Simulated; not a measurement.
Planning a run of the program on GeSe (Pnma). The input:

```yaml
crystal:
  lattice:
    - [10.79, 0.0, 0.0]
    - [0.0, 3.82, 0.0]
    - [0.0, 0.0, 4.38]
  atoms:
    - { symbol: Ge, position: [0.121, 0.75, 0.894] }
    - { symbol: Ge, position: [0.621, 0.75, 0.606] }
    - { symbol: Ge, position: [0.379, 0.25, 0.394] }
    - { symbol: Ge, position: [0.879, 0.25, 0.106] }
    - { symbol: Se, position: [0.852, 0.75, 0.497] }
    - { symbol: Se, position: [0.352, 0.75, 0.003] }
    - { symbol: Se, position: [0.648, 0.25, 0.997] }
    - { symbol: Se, position: [0.148, 0.25, 0.503] }
kpoints:
  mp_grid: { grid: [2, 4, 4] }
hamiltonian:
  xc: pbe
  pseudopotentials: { kind: paw, source: dft }
scf:
  occupations: { method: fixed }
gw:
  n_empty_bands: 538
  ecut_chi: 120
  qp_bands: [v2, c2]
  qp_kpoints: band_edges
  screening: { model: contour_deformation }
```

The database entry behind the starting cell differs from later determinations by our own check (about 0.3 % short), so it need not match the best structure at ambient conditions.

```sh
dft run input.yaml --threads 3 --pin off --max-ram 64512MiB --backend cuda --events-out ev --progress --plain --runs-dir out --devices 1 --max-vram 24GiB  # rebuilt from the run's record
```

Question: How long will it take on 1 × NVIDIA H100 80GB HBM3 (shared by 3 runs) with 3 threads of AMD EPYC 7R13 (Zen 3), shared host, and how much memory?

It took 59 s; on shared hardware allow 30 s to 2 min. Peak host memory was 4.1 GiB. The sizes that set the cost: 9615 plane waves a state, 18 irreducible k points, 598 bands summed, 535 plane waves in the screening and 8 SCF cycles.

The screening grows as filled bands × empty bands × pairs of k points, times the square of the screening basis for the matrix.

[Paths, hosts, dates, memory and timing lines, banners, echoed tables and standing remarks are left out of the program output.]

[Logs are printed without paths, hosts, clocks, repeated set-up lines and the standing remarks that a program may print on its own settings, such as how far it seeks lower states.]

[Runs of the session that timed out or met a known fault of the program may be left out.]

[Cells called generated may have been cut or substituted from an entry of the Crystallography Open Database or the Materials Project.]

[Hosts, paths, dates, database ids (printed as entryN), source tags and the programs' standing remarks are cut or masked in the printed files.]
